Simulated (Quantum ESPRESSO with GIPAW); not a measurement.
# Reading a 31P spectrum of NbPO5

A crystal of composition NbPO5 (one database entry, not always the ambient form) has the 31P spectrum and parameters below, calculated by GIPAW (PBEsol; shifts against H3PO4 85%, scatter of the reference line 0.8 ppm; spans on the shift scale).

Simulated spectrum, 31P MAS at 10 kHz, 7.05 T (121.6 MHz), lines broadened by 1.2 ppm; rigid lattice, with dipolar and J couplings left out: a single narrow line at -28.9 ppm.

| line | δ_iso (ppm) | relative area | span (ppm) | skew |
| --- | --- | --- | --- | --- |
| A | -28.9 | 1 | 6.6 | 1.00 |

What coordination and symmetry does each P site have?

A: skew ±1 point to an axis of order three or more.  The structure behind these values (space group P4/n; other structures could give like values):

| line | surroundings | neighbours | bonds (Å) | site symmetry |
| --- | --- | --- | --- | --- |
| A | PO4, Q0 | 4 | 1.536 | -4 |

Measured cost of this study's runs, whether or not they are used above (PBEsol, NbPO5, 14 atoms, k-mesh 4×4×6, cutoff 55 Ry), all on 4 MPI ranks of Intel Xeon Platinum 8259CL at 2.50GHz (Skylake/Cascade Lake), shared host:

| program | run | wall time |
| --- | --- | --- |
| Quantum ESPRESSO's pw.x | SCF | 9.5 min |
| Quantum ESPRESSO's gipaw.x | NMR shieldings | 28 min |

Each time is that of one step. Some steps read the files of earlier runs, which need not all be listed here.

[Hosts, paths, dates, database ids (printed as entryN), source tags and the programs' standing remarks are cut or masked in the printed files.]

[This study's Quantum ESPRESSO runs used a patched development version (8.0dev).]
